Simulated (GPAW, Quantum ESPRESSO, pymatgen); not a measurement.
**KCl (Sylvite): is the PBE cell converged?**

A determination of KCl (Sylvite) (American Mineralogist 89 204 2004; from the Crystallography Open Database) has the symmetry Fm-3m by its coordinates and, in the standard setting, a = 6.2879 Å, at 298.15 K. Of 2 other database entries left by a screen for date, conditions and known doubts (one for each paper, copies merged, outliers from papers on other subjects dropped), 2 agree within 0.3 % on the edges; their volumes differ by -0.4 to +0.2 %. The calculations give a static lattice, without the thermal and zero-point expansion that the measured cell holds, so a cell somewhat smaller than measured can be the better one. The base settings aren't converged: a higher cutoff moves the PBE volume by +3.7 %. Before PBE is judged against this, how far do numerical settings and the program move its result?

Main program and level: Quantum ESPRESSO 7.5; plane-wave DFT, scalar-relativistic, without spin-orbit coupling; levels PBE, program as each step says.

### 1. The structure

The structure is cubic, space group Fm-3m (No. 225). Conventional cell: a = 6.288 Å, b = 6.288 Å, c = 6.288 Å, α = 90.00°, β = 90.00°, γ = 90.00°. Nearest to K lie 6 Cl at 3.14 Å. Nearest to Cl lie 6 K at 3.14 Å. Farther neighbours and most contacts between anions are not listed.

### 2. PBE, the base run (Quantum ESPRESSO, GBRV 1.5 ultrasoft)

PBE is the base level; it sets the cell against which the other runs are read. The cutoff is 544 eV.

The input, pw.in:

```
&control
  calculation = 'vc-relax'
  pseudo_dir = './'
  outdir = './tmp'
  disk_io = 'none'
  tstress = .true.
  tprnfor = .true.
  forc_conv_thr = 3.89e-04
  etot_conv_thr = 1.0e-4
  nstep = 60
/
&system
  ibrav = 0
  nat = 2
  ntyp = 2
  ecutwfc = 40
  ecutrho = 240
  occupations = 'smearing'
  smearing = 'fd'
  degauss = 0.00367
/
&electrons
  conv_thr = 1.0e-08
  mixing_beta = 0.4
  electron_maxstep = 120
/
&ions
/
&cell
  press_conv_thr = 0.15
/
ATOMIC_SPECIES
  K 39.098 k_pbe_v1.4.uspp.F.UPF
  Cl 35.450 cl_pbe_v1.4.uspp.F.UPF
CELL_PARAMETERS angstrom
  0.00000000 3.14395000 3.14395000
  3.14395000 0.00000000 3.14395000
  3.14395000 3.14395000 0.00000000
ATOMIC_POSITIONS crystal
  K 0.00000000 0.00000000 0.00000000
  Cl 0.50000000 0.50000000 0.50000000
K_POINTS automatic
  7 7 7 0 0 0
```

On the command line:

```console
$ OMP_NUM_THREADS=1 mpirun -n 4 pw.x -nk 4 -in pw.in > pw.x.log
```

Log:

```text
Program PWSCF v.7.5 starts

     This program is part of the open-source Quantum ESPRESSO suite
     for quantum simulation of materials; please cite
         "P. Giannozzi et al., J. Phys.:Condens. Matter 21 395502 (2009);
         "P. Giannozzi et al., J. Phys.:Condens. Matter 29 465901 (2017);
         "P. Giannozzi et al., J. Chem. Phys. 152 154105 (2020);
          URL
     in publications or presentations arising from this work. More details at

     Parallel version (MPI & OpenMP), running on       4 processor cores
     Number of MPI processes:                 4
     Threads/MPI process:                     1

     MPI processes distributed on     1 nodes
     181052 MiB available memory on the printing compute node when the environment starts

     Current dimensions of program PWSCF are:
     Max number of different atomic species (ntypx) = 10
     Max number of k-points (npk) =  40000
     Max angular momentum in pseudopotentials (lmaxx) =  4
     Message from routine setup:
     using ibrav=0 with symmetry is DISCOURAGED, use correct ibrav instead

     K-points division:     npool     =       4
     Subspace diagonalization in iterative solution of the eigenvalue problem:
     a serial algorithm will be used

     G-vector sticks info
     --------------------
     sticks:   dense  smooth     PW     G-vecs:    dense   smooth      PW
     Sum        1159     769    241                26301    14331    2421

     Using Slab Decomposition

     bravais-lattice index     =            0
     lattice parameter (alat)  =       8.4021  a.u.
     unit-cell volume          =     419.4242 (a.u.)^3
     number of atoms/cell      =            2
     number of atomic types    =            2
     number of electrons       =        16.00
     number of Kohn-Sham states=           12
     kinetic-energy cutoff     =      40.0000  Ry
     charge density cutoff     =     240.0000  Ry
     scf convergence threshold =      1.0E-08
     mixing beta               =       0.4000
     number of iterations used =            8  plain     mixing
     energy convergence thresh.=      1.0E-04
     force convergence thresh. =      3.9E-04
     press convergence thresh. =      1.5E-01
     Exchange-correlation=  SLA  PW   PBX  PBC
                           (   1   4   3   4   0   0   0)
     nstep                     =           60

     celldm(1)=   8.402132  celldm(2)=   0.000000  celldm(3)=   0.000000
     celldm(4)=   0.000000  celldm(5)=   0.000000  celldm(6)=   0.000000

     crystal axes: (cart. coord. in units of alat)
               a(1) = (   0.000000   0.707107   0.707107 )
               a(2) = (   0.707107   0.000000   0.707107 )
               a(3) = (   0.707107   0.707107   0.000000 )

     reciprocal axes: (cart. coord. in units 2 pi/alat)
               b(1) = ( -0.707107  0.707107  0.707107 )
               b(2) = (  0.707107 -0.707107  0.707107 )
               b(3) = (  0.707107  0.707107 -0.707107 )

     PseudoPot. # 1 for K  read from file:
     ./k_pbe_v1.4.uspp.F.UPF
     Pseudo is Ultrasoft + core correction, Zval =  9.0
     Generated by new atomic code, or converted to UPF format
     Using radial grid of  841 points,  6 beta functions with:
                l(1) =   0
                l(2) =   0
                l(3) =   1
                l(4) =   1
                l(5) =   2
                l(6) =   2
     Q(r) pseudized with  6 coefficients,  rinner =    1.500   1.500   1.500
                                                       1.500   1.500

     PseudoPot. # 2 for Cl read from file:
     ./cl_pbe_v1.4.uspp.F.UPF
     Pseudo is Ultrasoft + core correction, Zval =  7.0
     Generated by new atomic code, or converted to UPF format
     Using radial grid of  909 points,  6 beta functions with:
                l(1) =   0
                l(2) =   0
                l(3) =   1
                l(4) =   1
[...]
Q(r) pseudized with  8 coefficients,  rinner =    1.300   1.300   1.300
                                                       1.300   1.300

     atomic species   valence    mass     pseudopotential
     K                 9.00    39.09800     K ( 1.00)
     Cl                7.00    35.45000     Cl( 1.00)

     48 Sym. Ops., with inversion, found

   Cartesian axes

     site n.     atom                  positions (alat units)
         1        K      tau(   1) = (   0.0000000   0.0000000   0.0000000  )
         2        Cl     tau(   2) = (   0.7071068   0.7071068   0.7071068  )

     number of k points=    20  Fermi-Dirac smearing, width (Ry)=  0.0037
     [... k-point list left out ...]

     Dense  grid:    26301 G-vectors     FFT dimensions: (  45,  45,  45)

     Smooth grid:    14331 G-vectors     FFT dimensions: (  36,  36,  36)

     Estimated max dynamical RAM per process >      46.15 MB

     Estimated total dynamical RAM >     165.34 MB

     Initial potential from superposition of free atoms

     starting charge      15.4966, renormalised to      16.0000

     negative rho (up, down):  1.565E-02 0.000E+00
     Starting wfcs are   12 randomized atomic wfcs

     total cpu time spent up to now is        0.8 secs

     per-process dynamical memory:    44.3 Mb

     Self-consistent Calculation

[...]
celldm(4)=   0.000000  celldm(5)=   0.000000  celldm(6)=   0.000000

     crystal axes: (cart. coord. in units of alat)
               a(1) = (   0.000000   0.708642   0.708642 )
               a(2) = (   0.708642   0.000000   0.708642 )
               a(3) = (   0.708642   0.708642   0.000000 )

     reciprocal axes: (cart. coord. in units 2 pi/alat)
               b(1) = ( -0.705575  0.705575  0.705575 )
               b(2) = (  0.705575 -0.705575  0.705575 )
               b(3) = (  0.705575  0.705575 -0.705575 )

     PseudoPot. # 1 for K  read from file:
     ./k_pbe_v1.4.uspp.F.UPF
     Pseudo is Ultrasoft + core correction, Zval =  9.0
     Generated by new atomic code, or converted to UPF format
     Using radial grid of  841 points,  6 beta functions with:
[...]
Q(r) pseudized with  6 coefficients,  rinner =    1.500   1.500   1.500
                                                       1.500   1.500

     PseudoPot. # 2 for Cl read from file:
     ./cl_pbe_v1.4.uspp.F.UPF
     Pseudo is Ultrasoft + core correction, Zval =  7.0
     Generated by new atomic code, or converted to UPF format
     Using radial grid of  909 points,  6 beta functions with:
[...]
l(2) =   0
                l(3) =   1
                l(4) =   1
                l(5) =   2
                l(6) =   2
     Q(r) pseudized with  8 coefficients,  rinner =    1.300   1.300   1.300
                                                       1.300   1.300

     atomic species   valence    mass     pseudopotential
     K                 9.00    39.09800     K ( 1.00)
     Cl                7.00    35.45000     Cl( 1.00)

     48 Sym. Ops., with inversion, found

   Cartesian axes

     site n.     atom                  positions (alat units)
         1        K      tau(   1) = (   0.0000000  -0.0000000   0.0000000  )
         2        Cl     tau(   2) = (   0.7086419   0.7086419   0.7086419  )

     number of k points=    20  Fermi-Dirac smearing, width (Ry)=  0.0037
     [... k-point list left out ...]

     Dense  grid:    26469 G-vectors     FFT dimensions: (  45,  45,  45)

     Smooth grid:    14331 G-vectors     FFT dimensions: (  36,  36,  36)

     Estimated max dynamical RAM per process >      46.77 MB

     Estimated total dynamical RAM >     167.71 MB

     Initial potential from superposition of free atoms

     starting charge      15.4966, renormalised to      16.0000

[...]
Starting wfcs are   12 randomized atomic wfcs

[...]
per-process dynamical memory:    44.6 Mb

     Self-consistent Calculation

[...]
c_bands:  2 eigenvalues not converged
     c_bands:  3 eigenvalues not converged
     c_bands:  2 eigenvalues not converged
     c_bands:  2 eigenvalues not converged
     c_bands:  3 eigenvalues not converged
[...]
total energy              =     -90.56881329 Ry
[...]
iteration # 11     ecut=    40.00 Ry     beta= 0.40
     Davidson diagonalization with overlap
     ethr =  8.09E-11,  avg # of iterations =  4.8

[...]
total cpu time spent up to now is       16.9 secs

     total energy              =     -90.56881330 Ry
     estimated scf accuracy    <       0.00000002 Ry

     iteration # 12     ecut=    40.00 Ry     beta= 0.40
     Davidson diagonalization with overlap
     ethr =  8.09E-11,  avg # of iterations =  2.0

[...]
total cpu time spent up to now is       17.1 secs

     total energy              =     -90.56881330 Ry
     estimated scf accuracy    <          3.0E-09 Ry

     iteration # 13     ecut=    40.00 Ry     beta= 0.40
     Davidson diagonalization with overlap
     ethr =  1.86E-11,  avg # of iterations =  4.1

     negative rho (up, down):  1.457E-02 0.000E+00

     total cpu time spent up to now is       17.3 secs

     total energy              =     -90.56881330 Ry
     estimated scf accuracy    <          1.7E-09 Ry

     iteration # 14     ecut=    40.00 Ry     beta= 0.40
     Davidson diagonalization with overlap
     ethr =  1.05E-11,  avg # of iterations =  3.0

     negative rho (up, down):  1.457E-02 0.000E+00

     total cpu time spent up to now is       17.6 secs

     total energy              =     -90.56881330 Ry
     estimated scf accuracy    <          3.1E-10 Ry

     iteration # 15     ecut=    40.00 Ry     beta= 0.40
     Davidson diagonalization with overlap
     ethr =  1.91E-12,  avg # of iterations =  4.2

     negative rho (up, down):  1.457E-02 0.000E+00

     total cpu time spent up to now is       17.9 secs

     End of self-consistent calculation
     [... eigenvalues left out ...]
     the Fermi energy is     2.2316 ev

!    total energy              =     -90.56881330 Ry
     estimated scf accuracy    <          5.6E-11 Ry
     smearing contrib. (-TS)   =      -0.00000000 Ry
     internal energy E=F+TS    =     -90.56881330 Ry

     The total energy is F=E-TS. E is the sum of the following terms:
     one-electron contribution =     -30.42458847 Ry
     hartree contribution      =      20.03828538 Ry
     xc contribution           =     -18.59989892 Ry
     ewald contribution        =     -61.58261129 Ry

     convergence has been achieved in  15 iterations

     negative rho (up, down):  1.457E-02 0.000E+00

     Forces acting on atoms (cartesian axes, Ry/au):

     atom    1 type  1   force =    -0.00000000    0.00000000    0.00000000
     atom    2 type  2   force =    -0.00000000    0.00000000    0.00000000

     Total force =     0.000000     Total SCF correction =     0.000000

     Computing stress (Cartesian axis) and pressure

     negative rho (up, down):  1.457E-02 0.000E+00
          total   stress  (Ry/bohr**3)                   (kbar)     P=        0.23
   0.00000156  -0.00000000   0.00000000            0.23       -0.00        0.00
  -0.00000000   0.00000156  -0.00000000           -0.00        0.23       -0.00
   0.00000000  -0.00000000   0.00000156            0.00       -0.00        0.23

     Message from routine punch:
     Nothing written, as per user request (disk_io='none')

     [... timings left out ...]
=------------------------------------------------------------------------------=
   JOB DONE.
=------------------------------------------------------------------------------=
```

It took 19 s on 4 MPI ranks of Arm Neoverse V2, shared host; peak memory 0.33 GiB.

Step by step:

```csv
step,energy less that of the first step (eV),largest force (eV/Å),volume (Å³)
1,0.0000,0.0000,62.15
2,0.0000,0.0000,62.20
3,-0.0001,0.0000,62.25
4,-0.0001,0.0000,62.33
5,-0.0002,0.0000,62.45
6,-0.0002,0.0000,62.56
7,-0.0019,0.0000,62.56
```

```csv
"conventional cell, symmetrised",before,after,change
a (Å),6.288,6.302,+0.2 %
b (Å),6.288,6.302,+0.2 %
c (Å),6.288,6.302,+0.2 %
volume (Å³/atom),31.08,31.28,+0.7 %
```

Final coordinates:

```
CELL_PARAMETERS angstrom
0.00000 3.15078 3.15078
3.15078 0.00000 3.15078
3.15078 3.15078 0.00000
ATOMIC_POSITIONS crystal
K 0.00000 0.00000 0.00000
Cl 0.50000 0.50000 0.50000
```

Quantum ESPRESSO ends a cell relaxation with one calculation on a basis chosen anew, whose energy isn't comparable with those of the walk. The program keeps the symmetry of the start, so no distortion to lower symmetry was tested.

Conventional cell: a = 6.3015 Å (+0.22 %); volume 31.279 Å³ an atom.

PBE: volume error +0.7 %.

### 3. PBE, cutoff 735 eV

This run takes the base input with another plane-wave cutoff, for wavefunctions and density alike. Stress converges more slowly with the basis than energy does, so cells feel a low cutoff first.

Changes to pw.in since step 2:

```diff
@@ -15,4 +15,4 @@
   ntyp = 2
-  ecutwfc = 40
-  ecutrho = 240
+  ecutwfc = 54
+  ecutrho = 324
   occupations = 'smearing'
```

Log:

```text
[banner, memory and clock lines left out]
Program PWSCF v.7.5 starts

          URL

     Message from routine setup:
     using ibrav=0 with symmetry is DISCOURAGED, use correct ibrav instead

     G-vector sticks info

     bravais-lattice index     =            0
     lattice parameter (alat)  =       8.4021  a.u.
     unit-cell volume          =     419.4242 (a.u.)^3
     number of atoms/cell      =            2
[...]
Computing stress (Cartesian axis) and pressure

     negative rho (up, down):  1.440E-02 0.000E+00
          total   stress  (Ry/bohr**3)                   (kbar)     P=       -0.06
[...]
0.00000000  -0.00000038  -0.00000000            0.00       -0.06       -0.00
  -0.00000000   0.00000000  -0.00000038           -0.00        0.00       -0.06

     Message from routine punch:
     Nothing written, as per user request (disk_io='none')

     [... timings left out ...]
[key lines of the parts left out:]
!    total energy              =     -90.57148627 Ry
the Fermi energy is     1.8940 ev
convergence has been achieved in  15 iterations
```

The job ended after 39 s (4 MPI ranks; peak memory 0.42 GiB).

Conventional cell: a = 6.3783 Å (+1.44 %); volume 32.435 Å³ an atom.

PBE, cutoff 735 eV: volume error +4.4 %, against +0.7 % for PBE; the edges move by 1.22 % at most.

### 4. PBE, k-mesh 5×5×5

This run takes the base input with another k-mesh, to see whether the cell has converged in Brillouin-zone sampling.

Changes to pw.in since step 3:

```diff
@@ -15,4 +15,4 @@
   ntyp = 2
-  ecutwfc = 54
-  ecutrho = 324
+  ecutwfc = 40
+  ecutrho = 240
   occupations = 'smearing'
@@ -42,2 +42,2 @@
 K_POINTS automatic
-  7 7 7 0 0 0
+  5 5 5 0 0 0
```

Log:

```text
[banner, memory and clock lines left out]
Program PWSCF v.7.5 starts

          URL

     Message from routine setup:
     using ibrav=0 with symmetry is DISCOURAGED, use correct ibrav instead

     G-vector sticks info

     bravais-lattice index     =            0
     lattice parameter (alat)  =       8.4021  a.u.
     unit-cell volume          =     419.4242 (a.u.)^3
     number of atoms/cell      =            2
[...]
Computing stress (Cartesian axis) and pressure

     negative rho (up, down):  1.457E-02 0.000E+00
          total   stress  (Ry/bohr**3)                   (kbar)     P=        0.20
[...]
0.00000000   0.00000136  -0.00000000            0.00        0.20       -0.00
  -0.00000000  -0.00000000   0.00000136           -0.00       -0.00        0.20

     Message from routine punch:
     Nothing written, as per user request (disk_io='none')

     [... timings left out ...]
[key lines of the parts left out:]
!    total energy              =     -90.56882348 Ry
the Fermi energy is     2.1451 ev
convergence has been achieved in  13 iterations
```

The job ended after 15 s (4 MPI ranks; peak memory 0.33 GiB).

Conventional cell: a = 6.3022 Å (+0.23 %); volume 31.289 Å³ an atom.

PBE, k-mesh 5×5×5: volume error +0.7 %, against +0.7 % for PBE; the edges move by 0.01 % at most.

### 5. PBE, cutoff 408 eV

This run takes the base input with another plane-wave cutoff, for wavefunctions and density alike. Stress converges more slowly with the basis than energy does, so cells feel a low cutoff first.

Changes to pw.in since step 4:

```diff
@@ -15,4 +15,4 @@
   ntyp = 2
-  ecutwfc = 40
-  ecutrho = 240
+  ecutwfc = 30
+  ecutrho = 180
   occupations = 'smearing'
@@ -42,2 +42,2 @@
 K_POINTS automatic
-  5 5 5 0 0 0
+  7 7 7 0 0 0
```

Log:

```text
[banner, memory and clock lines left out]
Program PWSCF v.7.5 starts

          URL

     Message from routine setup:
     using ibrav=0 with symmetry is DISCOURAGED, use correct ibrav instead

     G-vector sticks info

     bravais-lattice index     =            0
     lattice parameter (alat)  =       8.4021  a.u.
     unit-cell volume          =     419.4242 (a.u.)^3
     number of atoms/cell      =            2
[...]
Computing stress (Cartesian axis) and pressure

     negative rho (up, down):  1.422E-02 0.000E+00
          total   stress  (Ry/bohr**3)                   (kbar)     P=       -1.24
[...]
-0.00000000  -0.00000846   0.00000000           -0.00       -1.24        0.00
  -0.00000000  -0.00000000  -0.00000846           -0.00       -0.00       -1.24

     Message from routine punch:
     Nothing written, as per user request (disk_io='none')

     [... timings left out ...]
[key lines of the parts left out:]
!    total energy              =     -90.54833240 Ry
the Fermi energy is     2.8442 ev
convergence has been achieved in  15 iterations
```

It took 13 s on 4 MPI ranks; peak memory 0.27 GiB.

Conventional cell: a = 6.1664 Å (-1.93 %); volume 29.309 Å³ an atom.

The last calculation, on a fresh basis, leaves -0.12 GPa. That residue limits the comparison, and a cutoff test may show a larger error.

PBE, cutoff 408 eV: volume error -5.7 %, against +0.7 % for PBE; the edges move by 2.14 % at most.

(Continued in part 2 of 2.)

[Logs are printed without paths, hosts, clocks, repeated set-up lines and the standing remarks that a program may print on its own settings, such as how far it seeks lower states.]

[Hosts, paths, dates, database ids (printed as entryN), source tags and the programs' standing remarks are cut or masked in the printed files.]

[Quantum ESPRESSO's closing line is left out.]
